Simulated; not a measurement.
**What do other settings change for amorphous Si0.9Ge0.1 (71 atoms)?**

Density of this cell: 2.54 g/cm³. The cell holds 71 atoms: 64 Si and 7 Ge. Cell: a = 11.462 Å, b = 11.462 Å, c = 11.462 Å, α = 90.0°, β = 90.0°, γ = 90.0°. 71 atoms (64 Si, 7 Ge) placed at random at 2.54 g/cm³, melted at 3500 K for 10 ps at fixed volume with the Tersoff potential (Tersoff, Phys. Rev. B 39, 5566 (1989)). Quenched from 3500 K to 300 K at 100 K/ps and fixed volume, held 5 ps.

Geometry: as built.

Reference run: Kohn-Sham DFT, PBE, PAW (set soft_2), plane waves, cutoff 420 eV, Γ point, gaussian smearing of 0.025 eV.

```
r.m.s. force component                           : 0.4566 eV/Å
pressure                                         : -1.484 GPa
gap (highest filled to lowest empty level) : 0.0414 eV
SCF cycles                                       : 11
time                                             : 17 s on 4 threads of Arm Neoverse V1, shared host
```

In doubt: the hybrid run may have settled on a false gap or state (in some of the runs), so the values of those runs are not to be relied on; a hybrid run on one k-point (in some of the runs), which bears on gaps, levels and energies.

Q: Estimate how much each variant changes the results, and its time and memory.
- functional HSE06
- functional r2SCAN (500 eV)
- functional LDA
- functional PBE0
- functional PBEsol
- functional B3LYP

Differences are against the plane-wave reference (Kohn-Sham DFT, PBE, PAW (set soft_2), plane waves), whose r.m.s. force component is 0.457 eV/Å. Times are for 4 threads of Arm Neoverse V1, shared host. The reference's time includes grids, which some other runs skip.

```
                       run  Δ force, r.m.s. (meV/Å)  share of r.m.s. force (%)  Δ pressure (GPa)  cycles     time  host memory (GiB)
                 reference                        -                          -                 -      11     17 s                1.5
          functional HSE06                     89.6                       19.6             -1.68      66    6 min                3.6
functional r2SCAN (500 eV)                     73.0                       16.0             -1.32      12     59 s                4.0
            functional LDA                     39.5                       8.65             -3.11      11     14 s                1.4
           functional PBE0                      104                       22.7             -1.92      88  8.4 min                3.8
         functional PBEsol                     23.9                       5.23             -1.88      11     15 s                1.5
          functional B3LYP                      140                       30.7              1.40      76    7 min                3.9
```

Among the changes of functional, dispersion, potentials or spin set against this reference that can be judged, functional r2SCAN (500 eV) moves the forces most, by 73 meV/Å r.m.s. (16 %). Left aside, for changing more than the model or being in doubt: functional HSE06 (90 meV/Å), functional PBE0 (104 meV/Å) and functional B3LYP (140 meV/Å). 

[Logs are printed without paths, hosts, clocks, repeated set-up lines and the standing remarks that a program may print on its own settings, such as how far it seeks lower states.]

[Hosts, paths, dates, database ids (printed as entryN), source tags and the programs' standing remarks are cut or masked in the printed files.]
